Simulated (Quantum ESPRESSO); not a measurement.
# Angle-resolved view of monolayer P, strain +3 %, part 4 of 5

How far below the vacuum do the levels of monolayer P, strain +3 % lie, and where along the normal do they sit?

Quantum ESPRESSO 7.5; DFT, PBEsol, plane waves, ultrasoft GBRV pseudopotentials, scalar-relativistic.

So far: The starting structure; Relaxation; Self-consistent run; Planar potential and vacuum level; Projected DOS and spectra.

### 5. Projected DOS and spectra (continued)

Shapes are the site's partial DOS without matrix elements, which overweights lines from ligand s bands. The intensity by emission energy less the core level's binding energy, zero at the valence-band maximum; read off at these points; values in % of the unpolarised maximum:

| emission energy less the core level's binding energy (eV) | P K-beta | P K-beta, E along x | P K-beta, E along y | P K-beta, E along z | P L2,3 |
| --- | --- | --- | --- | --- | --- |
| -15.00 | 4.72 | 4.78 | 4.62 | 4.76 | 35.6 |
| -14.50 | 7.37 | 7.58 | 7.44 | 7.07 | 57.2 |
| -14.00 | 9.46 | 9.91 | 10.0 | 8.44 | 70.5 |
| -13.50 | 11.3 | 11.9 | 12.6 | 9.43 | 80.5 |
| -13.00 | 12.9 | 13.4 | 14.9 | 10.3 | 90.4 |
| -12.50 | 14.0 | 14.0 | 16.8 | 11.1 | 99.2 |
| -12.00 | 13.9 | 13.1 | 17.5 | 11.0 | 94.3 |
| -11.50 | 12.8 | 11.5 | 16.9 | 10.0 | 73.0 |
| -11.00 | 12.4 | 10.7 | 17.0 | 9.46 | 55.4 |
| -10.50 | 14.1 | 12.2 | 19.7 | 10.5 | 54.9 |
| -10.00 | 18.0 | 16.1 | 24.3 | 13.6 | 71.9 |
| -9.50 | 21.6 | 20.9 | 26.4 | 17.6 | 89.0 |
| -9.00 | 22.5 | 23.2 | 24.5 | 19.9 | 83.8 |
| -8.50 | 21.7 | 22.7 | 22.4 | 19.9 | 68.6 |
| -8.00 | 20.8 | 21.7 | 21.1 | 19.6 | 54.5 |
| -7.50 | 20.8 | 21.9 | 20.3 | 20.4 | 42.3 |
| -7.00 | 23.5 | 24.2 | 23.6 | 22.8 | 33.4 |
| -6.50 | 32.9 | 33.0 | 36.2 | 29.5 | 30.7 |
| -6.00 | 51.4 | 51.3 | 61.0 | 41.8 | 25.5 |
| -5.50 | 72.8 | 71.8 | 87.3 | 59.3 | 22.2 |
| -5.00 | 85.1 | 82.8 | 98.8 | 73.7 | 27.9 |
| -4.50 | 84.6 | 83.1 | 94.2 | 76.5 | 34.1 |
| -4.00 | 86.4 | 89.1 | 89.3 | 80.7 | 35.7 |
| -3.50 | 96.5 | 107 | 90.3 | 92.5 | 35.3 |
| -3.17 | 99.9 | 113 | 88.4 | 98.1 | 34.0 |
| -3.00 | 98.4 | 112 | 85.3 | 98.4 | 31.8 |
| -2.50 | 87.1 | 93.9 | 70.7 | 96.5 | 23.9 |
| -2.00 | 88.2 | 88.8 | 55.9 | 120 | 30.8 |
| -1.50 | 99.4 | 100 | 43.0 | 155 | 44.1 |
| -1.37 | 99.4 | 101 | 39.4 | 158 | 44.7 |
| -1.00 | 86.7 | 87.8 | 28.3 | 144 | 36.5 |
| -0.50 | 52.7 | 52.1 | 14.9 | 91.2 | 16.8 |
| 0.00 | 26.0 | 24.3 | 7.71 | 46.0 | 5.60 |
| 0.50 | 12.5 | 11.5 | 4.87 | 21.2 | 2.05 |
| 1.00 | 7.00 | 6.79 | 3.55 | 10.7 | 1.24 |

Sums over each group's atoms; left-over states aren't shared out by site. Site centres, by row:

| group | element | shell | occupied states | centre of occupied part (eV) | centre up to the window's top (eV) |
| --- | --- | --- | --- | --- | --- |
| layer 1 | P | 3s | 3.277 | -9.552 | -7.91 |
| layer 1 | P | 3p | 6.56 | -4.537 | -1.783 |
| layer 2 | P | 3s | 3.277 | -9.552 | -7.91 |
| layer 2 | P | 3p | 6.56 | -4.537 | -1.783 |

Window up to 5.0 eV. Shell moments, by row:

| element | shell | occupied states an atom | centre of occupied part (eV) | rms width of occupied part (eV) | centre up to the window's top (eV) | rms width up to the window's top (eV) |
| --- | --- | --- | --- | --- | --- | --- |
| P | 3s | 1.639 | -9.552 | 3.962 | -7.91 | 5.554 |
| P | 3p | 3.28 | -4.537 | 3.29 | -1.783 | 4.484 |

Shapes are the site's partial DOS without matrix elements, which overweights lines from ligand s bands. Emission peaks, by row:

| line | energy (eV) | height (%) |
| --- | --- | --- |
| P K-beta | -12.3 | 14.1 |
| P K-beta | -9.099 | 22.55 |
| P K-beta | -4.849 | 85.97 |
| P K-beta | -3.199 | 100 |
| P K-beta | -1.449 | 99.76 |
| P K-beta, E along x | -8.899 | 23.24 |
| P K-beta, E along x | -4.799 | 83.59 |
| P K-beta, E along x | -3.149 | 113.4 |
| P K-beta, E along x | -1.399 | 100.8 |
| P K-beta, E along y | -12.05 | 17.54 |
| P K-beta, E along y | -9.549 | 26.44 |
| P K-beta, E along y | -4.949 | 99 |
| P K-beta, E along y | -3.499 | 90.32 |
| P K-beta, E along z | -3.049 | 98.6 |
| P K-beta, E along z | -1.349 | 158.5 |
| P L2,3 | -12.35 | 100 |
| P L2,3 | -9.349 | 90.16 |
| P L2,3 | -1.399 | 44.76 |

Recipe: projected DOS times atomic cross section and asymmetry factor (unpolarised light, 60° from the beam), occupied states only, a Lorentzian width of 0.05 eV growing by 0.08 eV per eV of binding energy, and a resolution of 0.1 eV. Each atom is damped by exp[−depth/(λ cos θ)], θ = 60° from the normal, λ from the universal curve. Curves are cut 10 eV under the photon energy, above any shell that the free atom's threshold puts out of reach, or at the lower edge of the window: 11.2 eV at 21.2 eV, 15.3 eV at 100 eV, 15.3 eV at 1486.7 eV, 15.3 eV at 8047.8 eV and 15.3 eV at 9251.7 eV. Matrix elements of the solid and inelastic losses aren't modelled, nor non-dipole terms, which matter above 3 keV.

Share of each shell in the spectrum's area (%), by photon energy:

| shell | 21.2 eV | 100 eV | 1486.7 eV | 8047.8 eV | 9251.7 eV |
| --- | --- | --- | --- | --- | --- |
| P 3s | 5.3 | 32.1 | 70.3 | 92.1 | 93.0 |
| P 3p | 94.7 | 67.9 | 29.7 | 7.9 | 7.0 |

### 6. Bands by layer

The bands are solved at chosen points on the fixed potential, and their plane-wave coefficients give each state's share by layer.

Contents of bands.in:

```
&control
  calculation = 'bands'
  prefix = 'pes'
  outdir = './tmp'
  pseudo_dir = './pp'
  verbosity = 'high'
/
&system
  ibrav = 0
  nat = 4
  ntyp = 1
  ecutwfc = 40.0
  ecutrho = 200.0
  occupations = 'smearing'
  nbnd = 18
  smearing = 'fd'
  degauss = 0.00147
/
&electrons
  conv_thr = 2.4e-08
  mixing_beta = 0.3
  electron_maxstep = 120
  mixing_mode = 'local-TF'
  diago_full_acc = .true.
/
ATOMIC_SPECIES
P 30.9738 p_pbesol_v1.5.uspp.F.UPF
CELL_PARAMETERS angstrom
 4.510679010 0.000000000 0.000000000
 0.000000000 3.415892110 0.000000000
 0.000000000 0.000000000 17.130769500
ATOMIC_POSITIONS crystal
P 0.412472100 0.000000000 0.561083560
P 0.087527900 0.500000000 0.561083560
P 0.912472100 0.500000000 0.438916440
P 0.587527900 0.000000000 0.438916440
K_POINTS crystal
48
 0.50000000 0.00000000 0.00000000 1
 0.45000000 0.00000000 0.00000000 1
 0.40000000 0.00000000 0.00000000 1
 0.35000000 0.00000000 0.00000000 1
 0.30000000 0.00000000 0.00000000 1
 0.25000000 0.00000000 0.00000000 1
 ! [... 40 more points ...]
 0.50000000 0.07142857 0.00000000 1
 0.50000000 0.03571429 0.00000000 1
```

Run with:

```sh
OMP_NUM_THREADS=1 mpirun -n 4 pw.x -nk 4 -in bands.in > bands.out
```

Log:

```text
[banner, memory and clock lines left out]
Program PWSCF v.7.5 starts

          URL

     Atomic positions and unit cell read from directory:
     ./tmp/pes.save/

     Message from routine setup:
     using ibrav=0 with symmetry is DISCOURAGED, use correct ibrav instead

     G-vector sticks info

     bravais-lattice index     =            0
     lattice parameter (alat)  =       8.5239  a.u.
     unit-cell volume          =    1781.2281 (a.u.)^3
     number of atoms/cell      =            4
     number of atomic types    =            1
     number of electrons       =        20.00
     number of Kohn-Sham states=           18
     kinetic-energy cutoff     =      40.0000  Ry
     charge density cutoff     =     200.0000  Ry
     Exchange-correlation= SLA  PW   PSX  PSC
                           (   1   4  10   8   0   0   0)

     celldm(1)=   8.523948  celldm(2)=   0.000000  celldm(3)=   0.000000
     celldm(4)=   0.000000  celldm(5)=   0.000000  celldm(6)=   0.000000

     crystal axes: (cart. coord. in units of alat)
               a(1) = (   1.000000   0.000000   0.000000 )
               a(2) = (   0.000000   0.757290   0.000000 )
               a(3) = (   0.000000   0.000000   3.797825 )

     reciprocal axes: (cart. coord. in units 2 pi/alat)
               b(1) = (  1.000000  0.000000  0.000000 )
               b(2) = (  0.000000  1.320498  0.000000 )
               b(3) = (  0.000000  0.000000  0.263309 )

     PseudoPot. # 1 for P  read from file:
     ./pp/p_pbesol_v1.5.uspp.F.UPF
     Pseudo is Ultrasoft + core correction, Zval =  5.0
     Generated by new atomic code, or converted to UPF format
     Using radial grid of  903 points,  6 beta functions with:
                l(1) =   0
                l(2) =   0
                l(3) =   1
                l(4) =   1
                l(5) =   2
                l(6) =   2
     Q(r) pseudized with  8 coefficients,  rinner =    1.300   1.300   1.300
                                                       1.300   1.300

     atomic species   valence    mass     pseudopotential
     P                 5.00    30.97380     P ( 1.00)

      8 Sym. Ops., with inversion, found ( 4 have fractional translation)

                                    s                        frac. trans.

      isym =  1     identity

 cryst.   s( 1) = (     1          0          0      )
                  (     0          1          0      )
                  (     0          0          1      )

 cart.    s( 1) = (  1.0000000  0.0000000  0.0000000 )
                  (  0.0000000  1.0000000  0.0000000 )
                  (  0.0000000  0.0000000  1.0000000 )

      isym =  2     180 deg rotation - cart. axis [0,0,1]

 cryst.   s( 2) = (    -1          0          0      )    f =(  0.5000000 )
                  (     0         -1          0      )       ( -0.5000000 )
                  (     0          0          1      )       (  0.0000000 )

 cart.    s( 2) = ( -1.0000000  0.0000000  0.0000000 )    f =(  0.5000000 )
                  (  0.0000000 -1.0000000  0.0000000 )       ( -0.3786450 )
                  (  0.0000000  0.0000000  1.0000000 )       (  0.0000000 )

      isym =  3     180 deg rotation - cart. axis [0,1,0]

 cryst.   s( 3) = (    -1          0          0      )
                  (     0          1          0      )
                  (     0          0         -1      )

 cart.    s( 3) = ( -1.0000000  0.0000000  0.0000000 )
                  (  0.0000000  1.0000000  0.0000000 )
                  (  0.0000000  0.0000000 -1.0000000 )

      isym =  4     180 deg rotation - cart. axis [1,0,0]

 cryst.   s( 4) = (     1          0          0      )    f =( -0.5000000 )
                  (     0         -1          0      )       ( -0.5000000 )
                  (     0          0         -1      )       (  0.0000000 )

 cart.    s( 4) = (  1.0000000  0.0000000  0.0000000 )    f =( -0.5000000 )
                  (  0.0000000 -1.0000000  0.0000000 )       ( -0.3786450 )
                  (  0.0000000  0.0000000 -1.0000000 )       (  0.0000000 )

      isym =  5     inversion

 cryst.   s( 5) = (    -1          0          0      )
                  (     0         -1          0      )
                  (     0          0         -1      )

 cart.    s( 5) = ( -1.0000000  0.0000000  0.0000000 )
                  (  0.0000000 -1.0000000  0.0000000 )
                  (  0.0000000  0.0000000 -1.0000000 )

      isym =  6     inv. 180 deg rotation - cart. axis [0,0,1]

 cryst.   s( 6) = (     1          0          0      )    f =( -0.5000000 )
                  (     0          1          0      )       (  0.5000000 )
                  (     0          0         -1      )       (  0.0000000 )

 cart.    s( 6) = (  1.0000000  0.0000000  0.0000000 )    f =( -0.5000000 )
                  (  0.0000000  1.0000000  0.0000000 )       (  0.3786450 )
                  (  0.0000000  0.0000000 -1.0000000 )       (  0.0000000 )

      isym =  7     inv. 180 deg rotation - cart. axis [0,1,0]

 cryst.   s( 7) = (     1          0          0      )
                  (     0         -1          0      )
                  (     0          0          1      )

 cart.    s( 7) = (  1.0000000  0.0000000  0.0000000 )
                  (  0.0000000 -1.0000000  0.0000000 )
                  (  0.0000000  0.0000000  1.0000000 )

      isym =  8     inv. 180 deg rotation - cart. axis [1,0,0]

 cryst.   s( 8) = (    -1          0          0      )    f =(  0.5000000 )
                  (     0          1          0      )       (  0.5000000 )
                  (     0          0          1      )       (  0.0000000 )

 cart.    s( 8) = ( -1.0000000  0.0000000  0.0000000 )    f =(  0.5000000 )
                  (  0.0000000  1.0000000  0.0000000 )       (  0.3786450 )
                  (  0.0000000  0.0000000  1.0000000 )       (  0.0000000 )

   Cartesian axes

     site n.     atom                  positions (alat units)
         1        P      tau(   1) = (   0.4124721   0.0000000   2.1308972  )
         2        P      tau(   2) = (   0.0875279   0.3786450   2.1308972  )
         3        P      tau(   3) = (   0.9124721   0.3786450   1.6669278  )
         4        P      tau(   4) = (   0.5875279   0.0000000   1.6669278  )

   Crystallographic axes

     site n.     atom                  positions (cryst. coord.)
         1        P      tau(   1) = (  0.4124721  0.0000000  0.5610836  )
         2        P      tau(   2) = (  0.0875279  0.5000000  0.5610836  )
         3        P      tau(   3) = (  0.9124721  0.5000000  0.4389164  )
         4        P      tau(   4) = (  0.5875279  0.0000000  0.4389164  )

     number of k points=    48  Fermi-Dirac smearing, width (Ry)=  0.0015
[...]
k(    1) = (   0.5000000   0.0000000   0.0000000), wk =   0.0416667
        k(    2) = (   0.4500000   0.0000000   0.0000000), wk =   0.0416667
        k(    3) = (   0.4000000   0.0000000   0.0000000), wk =   0.0416667
        k(    4) = (   0.3500000   0.0000000   0.0000000), wk =   0.0416667
        k(    5) = (   0.3000000   0.0000000   0.0000000), wk =   0.0416667
        k(    6) = (   0.2500000   0.0000000   0.0000000), wk =   0.0416667
        k(    7) = (   0.2000000   0.0000000   0.0000000), wk =   0.0416667
        k(    8) = (   0.1500000   0.0000000   0.0000000), wk =   0.0416667
        k(    9) = (   0.1000000   0.0000000   0.0000000), wk =   0.0416667
        k(   10) = (   0.0500000   0.0000000   0.0000000), wk =   0.0416667
        k(   11) = (   0.0000000   0.0000000   0.0000000), wk =   0.0416667
        k(   12) = (   0.0000000   0.0471607   0.0000000), wk =   0.0416667
        k(   13) = (   0.0000000   0.0943213   0.0000000), wk =   0.0416667
        k(   14) = (   0.0000000   0.1414819   0.0000000), wk =   0.0416667
        k(   15) = (   0.0000000   0.1886426   0.0000000), wk =   0.0416667
        k(   16) = (   0.0000000   0.2358032   0.0000000), wk =   0.0416667
[...]
cryst. coord.
[...]
k(   41) = (   0.5000000   0.2857143   0.0000000), wk =   0.0416667
        k(   42) = (   0.5000000   0.2500000   0.0000000), wk =   0.0416667
        k(   43) = (   0.5000000   0.2142857   0.0000000), wk =   0.0416667
        k(   44) = (   0.5000000   0.1785714   0.0000000), wk =   0.0416667
        k(   45) = (   0.5000000   0.1428571   0.0000000), wk =   0.0416667
        k(   46) = (   0.5000000   0.1071429   0.0000000), wk =   0.0416667
        k(   47) = (   0.5000000   0.0714286   0.0000000), wk =   0.0416667
        k(   48) = (   0.5000000   0.0357143   0.0000000), wk =   0.0416667

     Dense  grid:    85059 G-vectors     FFT dimensions: (  40,  30, 150)

     Smooth grid:    60829 G-vectors     FFT dimensions: (  36,  30, 135)

     Dynamical RAM for                 wfc:       2.09 MB

     Dynamical RAM for     wfc (w. buffer):       2.09 MB

     Dynamical RAM for           str. fact:       1.30 MB

     Dynamical RAM for           local pot:       0.00 MB

     Dynamical RAM for          nlocal pot:       8.36 MB

     Dynamical RAM for                qrad:       1.14 MB

     Dynamical RAM for          rho,v,vnew:       8.01 MB

     Dynamical RAM for           G-vectors:       5.33 MB

     Dynamical RAM for          h,s,v(r/c):       0.06 MB

     Dynamical RAM for          <psi|beta>:       0.02 MB

     Dynamical RAM for                 psi:       4.18 MB

     Dynamical RAM for                hpsi:       4.18 MB

     Dynamical RAM for                spsi:       4.18 MB

     Dynamical RAM for      wfcinit/wfcrot:       4.19 MB

     Dynamical RAM for           addusdens:      62.62 MB

     The potential is recalculated from file :
     ./tmp/pes.save/charge-density

     negative rho (up, down):  3.030E-04 0.000E+00
     Starting wfcs are   16 randomized atomic wfcs +    2 random wfcs

     Band Structure Calculation
     Davidson diagonalization with overlap

     Computing kpt #:     1  of    12 on this pool

     Computing kpt #:     2  of    12 on this pool

     Computing kpt #:     3  of    12 on this pool

     Computing kpt #:     4  of    12 on this pool

     Computing kpt #:     5  of    12 on this pool

     Computing kpt #:     6  of    12 on this pool

     Computing kpt #:     7  of    12 on this pool

     Computing kpt #:     8  of    12 on this pool

     Computing kpt #:     9  of    12 on this pool

     Computing kpt #:    10  of    12 on this pool

     Computing kpt #:    11  of    12 on this pool

     Computing kpt #:    12  of    12 on this pool

     ethr =  1.20E-10,  avg # of iterations = 81.9

     End of band structure calculation

          k = 0.5000 0.0000 0.0000 (  7606 PWs)   bands (ev):

   -15.2810 -15.2810  -9.9156  -9.9156  -4.4976  -4.4976  -4.4213  -4.4213
    -2.8284  -2.8284   0.0435   0.0435   1.6319   1.6319   2.1877   2.1877
     4.6177   4.6177

          k = 0.4500 0.0000 0.0000 (  7608 PWs)   bands (ev):

   -15.4866 -15.0669 -10.1470  -9.6530  -4.6789  -4.6402  -4.3550  -4.1484
    -3.2241  -2.4600  -0.0401   0.0703   1.4690   1.8350   1.9108   2.4446
     4.3474   4.8447

          k = 0.4000 0.0000 0.0000 (  7623 PWs)   bands (ev):

   -15.6793 -14.8496 -10.3435  -9.3630  -4.9170  -4.7784  -4.2169  -3.8991
    -3.5937  -2.1512  -0.1564   0.0414   1.3487   1.6120   2.0751   2.6894
     4.0771   4.5900

          k = 0.3500 0.0000 0.0000 (  7603 PWs)   bands (ev):

   -15.8556 -14.6359 -10.5020  -9.0503  -5.1340  -4.9084  -4.1090  -4.0878
    -3.4915  -1.9543  -0.2468  -0.0287   1.2718   1.2981   2.3478   2.9292
     3.8270   4.2759

          k = 0.3000 0.0000 0.0000 (  7615 PWs)   bands (ev):

   -16.0128 -14.4331 -10.6201  -8.7204  -5.3300  -5.0270  -4.5081  -3.9718
    -3.1799  -1.9311  -0.2367  -0.1224   0.9803   1.2368   2.6480   3.1664
     3.6053   3.9840

          k = 0.2500 0.0000 0.0000 (  7619 PWs)   bands (ev):

   -16.1489 -14.2494 -10.6975  -8.3807  -5.5057  -5.1315  -4.8977  -3.8719
    -2.8498  -2.0815  -0.2242  -0.1118   0.6678   1.2394   2.9691   3.3790
     3.4405   3.7177

          k = 0.2000 0.0000 0.0000 (  7633 PWs)   bands (ev):

   -16.2621 -14.0921 -10.7367  -8.0412  -5.6629  -5.2553  -5.2198  -3.7903
    -2.5154  -2.3325  -0.3217   0.0694   0.3660   1.2714   3.2496   3.3017
     3.4818   3.6582

          k = 0.1500 0.0000 0.0000 (  7641 PWs)   bands (ev):

   -16.3513 -13.9670 -10.7449  -7.7168  -5.8036  -5.5631  -5.2900  -3.7276
    -2.6085  -2.1872  -0.4059   0.0781   0.2486   1.3210   3.1255   3.2834
     3.6316   3.9135

          k = 0.1000 0.0000 0.0000 (  7647 PWs)   bands (ev):

[...]
3.9342   4.0653

          k = 0.0500 0.0000 0.0000 (  7657 PWs)   bands (ev):

[...]
4.0496   4.1647

          k = 0.0000 0.0000 0.0000 (  7661 PWs)   bands (ev):

[...]
4.0371   4.2553

          k = 0.0000 0.0472 0.0000 (  7649 PWs)   bands (ev):

[...]
4.0548   4.1672

          k = 0.0000 0.0943 0.0000 (  7639 PWs)   bands (ev):

[...]
3.9425   4.1057

          k = 0.0000 0.1415 0.0000 (  7651 PWs)   bands (ev):

[...]
3.6409   4.1355

          k = 0.0000 0.1886 0.0000 (  7645 PWs)   bands (ev):

[...]
3.4020   3.7428

          k = 0.0000 0.2358 0.0000 (  7655 PWs)   bands (ev):

[...]
k = 0.5000 0.3773 0.0000 (  7594 PWs)   bands (ev):

[...]
4.7310   4.7310

          k = 0.5000 0.3301 0.0000 (  7594 PWs)   bands (ev):

[...]
4.5444   4.5444

          k = 0.5000 0.2830 0.0000 (  7602 PWs)   bands (ev):

[...]
4.5891   4.5891

          k = 0.5000 0.2358 0.0000 (  7618 PWs)   bands (ev):

[...]
4.7455   4.7455

          k = 0.5000 0.1886 0.0000 (  7616 PWs)   bands (ev):

   -15.0693 -15.0693  -9.8676  -9.8676  -5.9203  -5.9203  -4.3350  -4.3350
    -2.6252  -2.6252   0.7729   0.7729   1.8392   1.8392   2.4443   2.4443
     4.8929   4.8929

          k = 0.5000 0.1415 0.0000 (  7622 PWs)   bands (ev):

   -15.1614 -15.1614  -9.8815  -9.8815  -5.4563  -5.4563  -4.3661  -4.3661
    -2.5884  -2.5884   0.5480   0.5480   1.6691   1.6691   2.3220   2.3220
     4.7821   4.7821

          k = 0.5000 0.0943 0.0000 (  7626 PWs)   bands (ev):

   -15.2277 -15.2277  -9.8984  -9.8984  -5.0081  -5.0081  -4.3947  -4.3947
    -2.6438  -2.6438   0.2943   0.2943   1.6142   1.6142   2.2505   2.2505
     4.6924   4.6924

          k = 0.5000 0.0472 0.0000 (  7600 PWs)   bands (ev):

   -15.2677 -15.2677  -9.9110  -9.9110  -4.6474  -4.6474  -4.4141  -4.4141
    -2.7605  -2.7605   0.1090   0.1090   1.6217   1.6217   2.2047   2.2047
     4.6367   4.6367

     XML data file, pseudopotentials, collected wavefunctions

                                        0.00s GPU  (    1103 calls)
```

Run time: 69 s. Hardware: 4 MPI ranks of Arm Neoverse V1, shared host; 4.6 min of CPU time.

A(k,E), total over k along the path and E. Zero: valence-band maximum.

Ten even steps from '0' (0.0 eV⁻¹) to '9' (7.2 eV⁻¹), each cell a mean:
```
420000001420102441021024544323
443222211012140025520004410245
001100032001102230044541045300
000222212003413200300000000240
544431020330164213100000000014
000123431012100230000000000000
000000000000000000000000000000
000001222100000000000000000000
022121000120000000000000000000
100120000001100000122220002442
201102222221120034321134542012
021012200000225410000000000000
143210011000123200000000001100
832000000222122340000000342469
034410000001200014100003100030
001333220120000000420041000200
000014554100010000034310000200
000000002322223444345500014000
000001222322200000100044330000
000011000010000000000001100000
000010000010000000000000000000
001100000001000000000000000000
```
Columns: k along the path (Å⁻¹) from 0 to 3.23; rows upwards: E (eV) from -7.16 to 3.66.

[end of part 4 of 5]

[Logs are printed without paths, hosts, clocks, repeated set-up lines and the standing remarks that a program may print on its own settings, such as how far it seeks lower states.]

[Hosts, paths, dates, database ids (printed as entryN), source tags and the programs' standing remarks are cut or masked in the printed files.]

[Maps of the electrostatic potential energy from the unnamed code leave out the sawtooth potential of an applied field or a dipole correction, so their vacuum need not be flat; work functions include it.]
